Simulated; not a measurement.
## Optical spectrum of Li4NF (model structure), level by level

Aim: to see which settings the spectrum of Li4NF (model structure) depends on, and what each costs. The cell was made here by substitution or stacking, whether or not such a phase is known. It was built so: All Cl replaced by F in the R-3m structure of Li4NCl.

Calculated with an electronic-structure code; DFT, PBE, plane-wave PAW, default files, scalar-relativistic, independent-particle optical response without local fields.

### 1. The starting structure

It takes space group R-3m (No. 166, trigonal). The conventional cell has a = 3.407 Å, b = 3.407 Å, c = 18.419 Å, α = 90.00°, β = 90.00°, γ = 120.00°. Nearest to F lie 6 Li at 2.34 Å. Nearest to N lie 8 Li at 1.80 to 1.98 Å. Nearest to Li lie 3 N at 1.98 Å and 3 Li at 2.01 Å. Li has 1 N at 1.80 Å and 3 F at 2.34 Å nearest. All Cl replaced by F in the R-3m structure of Li4NCl. Farther neighbours and most contacts between anions are not listed.

### 2. Relaxation

The structure was built or cut out here, so it is relaxed before any spectrum is computed.

This step: DFT, PBE, plane-wave PAW, default files, scalar-relativistic, relaxation.

input.yaml

```yaml
crystal:
  lattice:
    - [1.70359049, 0.98356843, 6.13981876]
    - [-1.70359049, 0.98356843, 6.13981876]
    - [0.0, -1.96713686, 6.13981876]
  atoms:
    - { symbol: F, position: [0.5, 0.5, 0.5] }
    - { symbol: "N", position: [0.0, 0.0, 0.0] }
    - { symbol: Li, position: [0.34445453, 0.34445453, 0.34445453] }
    - { symbol: Li, position: [0.65554547, 0.65554547, 0.65554547] }
    - { symbol: Li, position: [0.0974799, 0.0974799, 0.0974799] }
    - { symbol: Li, position: [0.9025201, 0.9025201, 0.9025201] }
kpoints:
  mp_grid: { grid: [8, 8, 8] }
scf:
  occupations: { method: fermi_dirac, width: 0.05 }
hamiltonian:
  xc: pbe
  pseudopotentials: { kind: paw }
output:
  forces: true
  stress: true
relax:
  f_tol: 0.02
  max_steps: 50
  cell: {}
```

The run is started by

```sh
> dft run input.yaml --threads 2 --pin off --max-ram 5120MiB --backend cpu --events-out ev --progress --plain --runs-dir out
```

Numbers of over 12 decimals in the logs are rounded to 6 here.

The log of the run:

```text
[...]
- [1.733784, 1.001001, 5.883385]
    - [-1.733784, 1.001001, 5.883385]
    - [0, -2.002001, 5.883385]
  atoms:
    - { symbol: F, position: [0.5, 0.5, 0.5] }
    - { symbol: N, position: [4.376619364214441e-19, 4.376619364214439e-19, 4.37661936421444e-19] }
    - { symbol: Li, position: [0.351543, 0.351543, 0.351543] }
    - { symbol: Li, position: [0.648457, 0.648457, 0.648457] }
    - { symbol: Li, position: [0.108466, 0.108466, 0.108466] }
    - { symbol: Li, position: [0.891534, 0.891534, 0.891534] }
[key lines of the parts left out:]
SCF converged after 6 iterations
Free energy (F): -2015.237550 eV
Fermi energy:    4.308243 eV
P = ⅓ Tr σ = -0.0012 GPa (-0.012 kbar)
```

The job ended after 14 s (2 threads of Arm Neoverse V2, shared host; peak memory 0.37 GiB).

Step by step:

```csv
step,energy less that of the first step (eV),largest force component (eV/Å),pressure (GPa),volume (Å³)
1,0.0000,1.5377,4.23,61.73
2,-0.2266,0.5639,2.74,60.02
3,-0.2672,0.1873,1.37,60.54
4,-0.2854,0.0785,0.89,60.47
5,-0.2873,0.0128,0.08,61.23
6,-0.2873,0.0042,0.03,61.28
7,-0.2873,0.0007,0.00,61.30
8*,-0.2880,0.0007,0.00,61.30
9,-0.2882,0.0007,0.00,61.26
10*,-0.2881,0.0007,0.00,61.26
```

Relaxation steps marked * repeat the geometry before them on a plane-wave basis chosen anew for their cell, so energy and pressure can jump there.

Forces are held to the 12 operations that the run works with; a distortion that breaks them can't arise in this run.

```csv
"conventional cell, symmetrised",before,after,change
a (Å),3.407,3.468,+1.8 %
b (Å),3.407,3.468,+1.8 %
c (Å),18.419,17.650,-4.2 %
volume (Å³/atom),10.29,10.21,-0.7 %
```

The atoms that moved most (Å, as changes of fractional coordinates times the final cell):

```csv
atom,dx,dy,dz,length
Li5,0.000,0.000,0.194,0.194
Li6,0.000,0.000,-0.194,0.194
Li3,0.000,0.000,0.125,0.125
Li4,0.000,0.000,-0.125,0.125
```

The relaxed structure:

```cif
data_structure
_symmetry_space_group_name_H-M 'P 1'
_symmetry_Int_Tables_number 1
_cell_length_a 6.2147
_cell_length_b 6.2147
_cell_length_c 6.2147
_cell_angle_alpha 32.399
_cell_angle_beta 32.399
_cell_angle_gamma 32.399
_cell_volume 61.26
loop_
_atom_site_label
_atom_site_type_symbol
_atom_site_fract_x
_atom_site_fract_y
_atom_site_fract_z
_atom_site_occupancy
F1 F 0.50000 0.50000 0.50000 1
N2 N 0.00000 0.00000 0.00000 1
Li3 Li 0.35154 0.35154 0.35154 1
Li4 Li 0.64846 0.64846 0.64846 1
Li5 Li 0.10847 0.10847 0.10847 1
Li6 Li 0.89153 0.89153 0.89153 1
```

The relaxation ends with a largest force component of 6.9e-4 eV/Å and a pressure of 0.00 GPa.

### 3. Spectrum

With the density converged, the vertical transitions are summed over the zone.

This step: DFT, PBE, plane-wave PAW, default files, scalar-relativistic, independent-particle optical response without local fields.

input.yaml

```yaml
crystal:
  lattice:
    - [1.7337840622, 1.001000695, 5.883385284]
    - [-1.7337840622, 1.001000695, 5.883385284]
    - [0.0, -2.00200139, 5.883385284]
  atoms:
    - { symbol: F, position: [0.5, 0.5, 0.5] }
    - { symbol: "N", position: [0.0, 0.0, 0.0] }
    - { symbol: Li, position: [0.3515434435, 0.3515434435, 0.3515434435] }
    - { symbol: Li, position: [0.6484565565, 0.6484565565, 0.6484565565] }
    - { symbol: Li, position: [0.1084656008, 0.1084656008, 0.1084656008] }
    - { symbol: Li, position: [0.8915343992, 0.8915343992, 0.8915343992] }
kpoints:
  mp_grid: { grid: [8, 8, 8] }
scf:
  occupations: { method: fixed }
hamiltonian:
  xc: pbe
  pseudopotentials: { kind: paw }
output:
  optics:
    e_range: [0, 20]
    de: 0.05
    sigma: 0.15
    nscf_kmesh: { grid: [8, 8, 8] }
    bands: auto
```

The log of the run:

```text
[...]
Crystal: 6 atoms, lattice volume = 61.264 Å³
Basis set: ecut = 420 eV, 1219 PW (Γ), FFT grids on a1−a3, a2−a3, a3
Bands: 18, of which v1, the nominal top of the filled ones, is band 12 counted from 1 (11 counted from 0)
[...]
k-points: 65 of 512
[...]
SCF 1 converged in 9 iterations: F = -2015.237636 eV  dr2 = 4.21e-13
[...]
SCF converged after 9 iterations
Free energy (F): -2015.237636 eV
[...]
Fermi energy:    3.857235 eV
[...]
(head of the table of spectra)
# eps_inf(xx yy zz) = 4.608458 4.608458 4.199337
# eps_inf_bands = all
# eps_inf_summed_bands(xx yy zz) = 4.585561 4.585561 4.177087
# eps_inf_completed(xx yy zz) = 4.608458 4.608458 4.199337
# k_sum = mesh_cells
# eps2_relative_error = 0.0007
# eps_inf_relative_error = 0.0038
# f_sum_n_eff(xx yy zz) = 15.342282 15.342282 15.411461 of n_electrons = 24.000000
# f_sum_n_eff_momentum_only(xx yy zz) = 12.020951 12.020951 12.059347
# n_bands = 59
# n_bands_set_by = photon_energy
# valid_up_to_ev = 40.638502
# evaluated_top_ev = 92.000000
# all_electron_strengths = true
# band_completion = completed
# lanczos_steps = 5
# wanted_up_to_ev = 30.213588
# change_inside_cells = 0.0001 (estimated)
```

The job ended after 60 s (2 threads; peak memory 0.91 GiB; 2 min of CPU time).

Numbers from this step:

```
electronic dielectric constant ε∞, mean over x, y and z (by symmetry where fewer were run)                                                          : 4.472
absorption onset, first axis (α over 10⁴ cm⁻¹, or the direct gap if that lies higher)                                                               : 0.7811 eV
main peak of Im epsilon, first axis                                                                                                                 : 8.741 eV
centre of weight of the strongest loss peak in the window                                                                                           : 11.74 eV
photocurrent from vertical transitions in a film 500 nm thick on a perfect mirror (two passes), AM1.5G, no front reflection, all carriers collected : 53.81 mA/cm²
least direct gap on the mesh                                                                                                                        : 0.7761 eV
bands summed                                                                                                                                        : 59
spectra valid up to                                                                                                                                 : 40.64 eV
program's estimate of the k-sum error in Im epsilon                                                                                                 : 0.07 %
electrons in the f-sum                                                                                                                              : 15.34
```

The Im ε has structure finer than the step of the table below, so its rows give means over 0.5 eV, whole bins alone (the curve runs from 0 to 20 eV). Peaks (eV: height): E ∥ x or y 1.10: 1.50, 3.95: 5.13, 7.70: 3.30, 8.75: 5.19, 15.30: 1.39; E ∥ z 4.00: 7.76, 5.90: 4.70, 8.85: 2.59, 13.85: 2.16.

Table of Im ε by photon energy; means over each step:

```csv
photon energy (eV),E ∥ x or y,E ∥ z
0.5,0.0620,2.2e-4
1.0,1.25,0.0402
1.5,1.22,0.225
2.0,0.764,0.521
2.5,0.644,0.779
3.0,2.68,1.99
3.5,4.29,4.12
4.0,4.51,6.52
4.5,2.43,3.71
5.0,2.09,2.42
5.5,1.05,2.54
6.0,0.560,3.73
6.5,0.352,1.55
7.0,0.634,1.05
7.5,2.43,1.55
8.0,2.51,1.54
8.5,3.71,2.04
9.0,4.25,2.52
9.5,2.85,1.94
10.0,1.98,1.14
10.5,2.13,0.978
11.0,2.00,0.854
11.5,0.897,0.790
12.0,0.580,0.710
12.5,0.808,0.868
13.0,1.16,1.35
13.5,1.26,1.88
14.0,1.12,1.70
14.5,1.10,1.19
15.0,1.16,1.23
15.5,1.26,1.39
16.0,0.971,1.23
16.5,0.797,0.955
17.0,0.557,0.786
17.5,0.429,0.596
18.0,0.421,0.477
18.5,0.521,0.538
19.0,0.475,0.554
19.5,0.413,0.340
```

### 4. Line width, 0.05 eV

The broadening is typed; it stands in for lifetimes and for the finite mesh, and it sets peak heights.

input.yaml: that of step 3 with these lines changed.

```diff
@@ -23,3 +23,3 @@
     de: 0.05
-    sigma: 0.15
+    sigma: 0.05
     nscf_kmesh: { grid: [8, 8, 8] }
```

The log of the run:

```text
[...]
Crystal: 6 atoms, lattice volume = 61.264 Å³
Basis set: ecut = 420 eV, 1219 PW (Γ), FFT grids on a1−a3, a2−a3, a3
Bands: 18, of which v1, the nominal top of the filled ones, is band 12 counted from 1 (11 counted from 0)
[...]
k-points: 65 of 512
[...]
SCF 1 converged in 9 iterations: F = -2015.237636 eV  dr2 = 4.21e-13
[...]
SCF converged after 9 iterations
Free energy (F): -2015.237636 eV
[...]
Fermi energy:    3.857235 eV
[...]
(head of the table of spectra)
# eps_inf(xx yy zz) = 4.601150 4.601150 4.197415
# eps_inf_bands = all
# eps_inf_summed_bands(xx yy zz) = 4.578253 4.578253 4.175166
# eps_inf_completed(xx yy zz) = 4.601150 4.601150 4.197415
# k_sum = mesh_cells
# eps2_relative_error = 0.0011
# eps_inf_relative_error = 0.0038
# f_sum_n_eff(xx yy zz) = 15.342282 15.342282 15.411461 of n_electrons = 24.000000
# f_sum_n_eff_momentum_only(xx yy zz) = 12.020951 12.020951 12.059347
# n_bands = 59
# n_bands_set_by = photon_energy
# valid_up_to_ev = 40.938502
# evaluated_top_ev = 91.500000
# all_electron_strengths = true
# band_completion = completed
# lanczos_steps = 5
# wanted_up_to_ev = 30.213588
# change_inside_cells = 0.0001 (estimated)
```

Run time: 66 s. Hardware: 2 threads; peak memory 0.9 GiB.

Numbers from this step:

| Property | Result |
| --- | --- |
| electronic dielectric constant ε∞, mean over x, y and z (by symmetry where fewer were run) | 4.467 |
| absorption onset, first axis (α over 10⁴ cm⁻¹, or the direct gap if that lies higher) | 0.7937 eV |
| main peak of Im epsilon, first axis | 3.961 eV |
| centre of weight of the strongest loss peak in the window | 11.73 eV |
| photocurrent from vertical transitions in a film 500 nm thick on a perfect mirror (two passes), AM1.5G, no front reflection, all carriers collected | 53.78 mA/cm² |
| spectra valid up to | 40.94 eV |
| program's estimate of the k-sum error in Im epsilon | 0.11 % |

The Im ε, E ∥ x or y has structure finer than the step of the table below, so its rows give means over 0.5 eV, whole bins alone (the curve runs from 0 to 20 eV). Peaks (eV: height): base run 1.10: 1.50, 3.95: 5.13, 7.70: 3.30, 8.75: 5.19, 15.30: 1.39; line width, 0.05 eV 1.05: 1.54, 3.95: 5.76, 7.70: 3.65, 8.75: 5.53, 10.65: 2.52, 15.25: 1.56.

The runs together, line E ∥ x or y. Table of Im ε, E ∥ x or y by photon energy; means over each step:

```csv
photon energy (eV),base run,"line width, 0.05 eV"
0.5,0.0620,0.00825
1.0,1.25,1.31
1.5,1.22,1.22
2.0,0.764,0.757
2.5,0.644,0.575
3.0,2.68,2.72
3.5,4.29,4.30
4.0,4.51,4.59
4.5,2.43,2.36
5.0,2.09,2.12
5.5,1.05,1.03
6.0,0.560,0.556
6.5,0.352,0.349
7.0,0.634,0.593
7.5,2.43,2.50
8.0,2.51,2.47
8.5,3.71,3.74
9.0,4.25,4.26
9.5,2.85,2.84
10.0,1.98,1.97
10.5,2.13,2.15
11.0,2.00,2.02
11.5,0.897,0.859
12.0,0.580,0.573
12.5,0.808,0.804
13.0,1.16,1.16
13.5,1.26,1.27
14.0,1.12,1.12
14.5,1.10,1.10
15.0,1.16,1.15
15.5,1.26,1.28
16.0,0.971,0.967
16.5,0.797,0.792
17.0,0.557,0.553
17.5,0.429,0.427
18.0,0.421,0.415
18.5,0.521,0.526
19.0,0.475,0.475
19.5,0.413,0.411
```

ε∞ stays at 4.47, the least direct gap stays at 0.776 eV, the onset goes from 0.781 to 0.794 eV and the main peak, at 8.74 eV before, now lies at 3.96 eV (another peak of like height takes the lead), at about the same cost.

### 5. Another setting tried

In this try the input is made faulty on purpose, to show what that does.

input.yaml: that of step 4 with these lines changed.

```diff
@@ -16,2 +16,3 @@
   occupations: { method: fixed }
+  max_iter: 60
 hamiltonian:
@@ -24,3 +25,4 @@
     sigma: 0.05
-    nscf_kmesh: { grid: [8, 8, 8] }
+    nscf_kmesh: { grid: [3, 3, 3] }
     bands: auto
+    kdotp_interpolation: "off"
```

The log of the run:

```text
[...]
Crystal: 6 atoms, lattice volume = 61.264 Å³
Basis set: ecut = 420 eV, 1219 PW (Γ), FFT grids on a1−a3, a2−a3, a3
Bands: 18, of which v1, the nominal top of the filled ones, is band 12 counted from 1 (11 counted from 0)
Symmetry: 12 space group operations
[...]
k-points: 65 of 512
[...]
SCF iter   1: F=—  HF=-2015.238073 eV  |F-HF|=—  |Δ(HF+E_count)|=         —  Δρ=1.62e-3  dr2=2.82e-3  ethr=1.77e-3  ⟨swp⟩=3.9  Hψ=4678  notcnv=0  defer=249
[...]
SCF iter   9: F=-2015.237636 eV  HF=-2015.237636 eV  |F-HF|=1.14e-12  |Δ(HF+E_count)|=  2.58e-10  Δρ=3.28e-8  dr2=4.21e-13  ethr=1.00e-12  ⟨swp⟩=6.0  Hψ=5020  notcnv=0
SCF 1 converged in 9 iterations: F = -2015.237636 eV  dr2 = 4.21e-13
[...]
NSCF: frozen V_eff on 6 k-points
[...]
SCF converged after 9 iterations
Free energy (F): -2015.237636 eV
[...]
Internal energy: -2015.237636 eV  (E = F + TS)
E sigma→0 (E₀):  -2015.237636 eV
Fermi energy:    3.857235 eV
[...]
--- Band table (eV; the first three rows and the last of 65) ---
  k-point 0: bands = [... 8 lower, -2.2758, 1.8198, 3.8572, 3.8572, 4.6334, 9.5030, 9.9514, 12.3247, ... 2 higher]
  k-point 1: bands = [... 8 lower, -2.3116, 1.9107, 3.3575, 3.6656, 5.1222, 9.0884, 10.2748, 12.5164, ... 2 higher]
  k-point 2: bands = [... 8 lower, -2.3968, 2.1391, 2.6273, 3.2574, 5.9811, 8.3149, 10.9212, 12.0397, ... 2 higher]
  k-point 64: bands = [... 8 lower, -2.2753, 1.3484, 3.8422, 3.8422, 5.5245, 7.6046, 11.4881, 12.4207, ... 2 higher]
```

Elapsed: 4.3 s, on 2 threads; peak memory 0.33 GiB; 8 s of CPU time.

The run finished. A setting was moved off its sound value on purpose, so it serves as a test and not as the result.

The fault put into the input: a coarse mesh summed at its points with narrow lines (output.optics.kdotp_interpolation = "off", output.optics.nscf_kmesh.grid = [3, 3, 3] and output.optics.sigma = 0.05).

The base run's input doesn't have this fault.

ε∞ goes from 4.47 to 7.34, the least direct gap stays at 0.776 eV and the centre of weight of the strongest loss peak goes from 11.7 to 12.3 eV, in 7.2 % of the base run's time. The lines are 0.05 eV wide here and 0.15 eV there, which moves peaks by itself.

The Im ε, E ∥ x or y has structure finer than the step of the table below, so its rows give means over 1 eV, whole bins alone (the curve runs from 0 to 20 eV). Peaks (eV: height): sound run 1.1: 1.50, 4.0: 5.13, 7.7: 3.30, 8.8: 5.19, 15.3: 1.39; this run 0.8: 51.2, 1.4: 13.5, 3.5: 13.7, 4.4: 12.7, 4.7: 11.8, 7.8: 15.4, 8.6: 23.5.

The runs together, line E ∥ x or y. Im ε, E ∥ x or y against photon energy; means over each step:

```csv
photon energy (eV),sound run,this run
1,0.988,7.02
2,0.801,0.0258
3,2.55,0.973
4,4.02,4.41
5,1.92,2.87
6,0.586,0.714
7,0.859,0.486
8,2.70,4.46
9,4.08,3.60
10,2.12,1.35
11,1.85,1.77
12,0.634,0.660
13,1.14,1.10
14,1.15,1.17
15,1.18,1.47
16,0.997,1.11
17,0.577,0.525
18,0.445,0.353
19,0.473,0.508
```

### 6. Norm-conserving files

Against step 3, at the same geometry, the potentials and the cutoff change.

Another family of potentials for the same physics.

This step: DFT, PBE, plane waves, norm-conserving files, scalar-relativistic, independent-particle optical response without local fields.

input.yaml: that of step 5 with these lines changed.

```diff
@@ -16,6 +16,5 @@
   occupations: { method: fixed }
-  max_iter: 60
 hamiltonian:
   xc: pbe
-  pseudopotentials: { kind: paw }
+  pseudopotentials: { kind: nc }
 output:
@@ -24,5 +23,4 @@
     de: 0.05
-    sigma: 0.05
-    nscf_kmesh: { grid: [3, 3, 3] }
+    sigma: 0.15
+    nscf_kmesh: { grid: [8, 8, 8] }
     bands: auto
-    kdotp_interpolation: "off"
```

The cutoff isn't typed and follows the default for these files.

The log of the run:

```text
[...]
Crystal: 6 atoms, lattice volume = 61.264 Å³
Basis set: ecut = 1320 eV, 6683 PW (Γ), FFT grids on a1−a3, a2−a3, a3
Bands: 18, of which v1, the nominal top of the filled ones, is band 12 counted from 1 (11 counted from 0)
[...]
k-points: 65 of 512
[...]
SCF 1 converged in 13 iterations: F = -1769.765219 eV  dr2 = 3.45e-8
[...]
SCF converged after 13 iterations
Free energy (F): -1769.765219 eV
[...]
Fermi energy:    3.740270 eV
[...]
(head of the table of spectra)
# eps_inf(xx yy zz) = 4.597325 4.597325 4.194991
# eps_inf_bands = all
# eps_inf_summed_bands(xx yy zz) = 4.574106 4.574106 4.172379
# eps_inf_completed(xx yy zz) = 4.597325 4.597325 4.194991
# k_sum = mesh_cells
# eps2_relative_error = 0.0008
# eps_inf_relative_error = 0.0038
# f_sum_n_eff(xx yy zz) = 15.505075 15.505075 15.570786 of n_electrons = 24.000000
# f_sum_n_eff_momentum_only(xx yy zz) = 16.588244 16.588244 16.633281
# n_bands = 59
# n_bands_set_by = photon_energy
# valid_up_to_ev = 40.678349
# evaluated_top_ev = 92.000000
# band_completion = completed
# lanczos_steps = 9
# wanted_up_to_ev = 30.213588
# change_inside_cells = 0.0001 (estimated)
```

Elapsed: 93 s, on 2 threads; peak memory 1.4 GiB.

This step gave:

```
electronic dielectric constant ε∞, mean over x, y and z (by symmetry where fewer were run)                                                          : 4.463
absorption onset, first axis (α over 10⁴ cm⁻¹, or the direct gap if that lies higher)                                                               : 0.7865 eV
main peak of Im epsilon, first axis                                                                                                                 : 8.743 eV
photocurrent from vertical transitions in a film 500 nm thick on a perfect mirror (two passes), AM1.5G, no front reflection, all carriers collected : 53.53 mA/cm²
least direct gap on the mesh                                                                                                                        : 0.7812 eV
spectra valid up to                                                                                                                                 : 40.68 eV
program's estimate of the k-sum error in Im epsilon                                                                                                 : 0.08 %
electrons in the f-sum                                                                                                                              : 15.51
```

The Im ε, E ∥ x or y has structure finer than the step of the table below, so its rows give means over 0.5 eV, whole bins alone (the curve runs from 0 to 20 eV). Peaks (eV: height): base run 1.10: 1.50, 3.95: 5.13, 7.70: 3.30, 8.75: 5.19, 15.30: 1.39; norm-conserving files 1.10: 1.49, 3.95: 5.13, 7.70: 3.30, 8.75: 5.18, 15.25: 1.39.

The runs together, line E ∥ x or y. Table of Im ε, E ∥ x or y by photon energy; means over each step:

```csv
photon energy (eV),base run,norm-conserving files
0.5,0.0620,0.0571
1.0,1.25,1.23
1.5,1.22,1.22
2.0,0.764,0.766
2.5,0.644,0.641
3.0,2.68,2.66
3.5,4.29,4.28
4.0,4.51,4.52
4.5,2.43,2.43
5.0,2.09,2.09
5.5,1.05,1.06
6.0,0.560,0.563
6.5,0.352,0.351
7.0,0.634,0.636
7.5,2.43,2.42
8.0,2.51,2.52
8.5,3.71,3.70
9.0,4.25,4.24
9.5,2.85,2.84
10.0,1.98,1.99
10.5,2.13,2.13
11.0,2.00,1.99
11.5,0.897,0.892
12.0,0.580,0.580
12.5,0.808,0.812
13.0,1.16,1.17
13.5,1.26,1.26
14.0,1.12,1.12
14.5,1.10,1.10
15.0,1.16,1.17
15.5,1.26,1.26
16.0,0.971,0.968
16.5,0.797,0.792
17.0,0.557,0.552
17.5,0.429,0.427
18.0,0.421,0.426
18.5,0.521,0.519
19.0,0.475,0.469
19.5,0.413,0.410
```

ε∞ hardly moves (4.472 to 4.463), the least direct gap goes from 0.776 to 0.781 eV, the onset goes from 0.781 to 0.786 eV and the main peak stays at 8.74 eV, at 1.5 times the base run's time.

(Part 1 of 2 ends here.)

[Logs are printed without paths, hosts, clocks, repeated set-up lines and the standing remarks that a program may print on its own settings, such as how far it seeks lower states.]

[Hosts, paths, dates, database ids (printed as entryN), source tags and the programs' standing remarks are cut or masked in the printed files.]
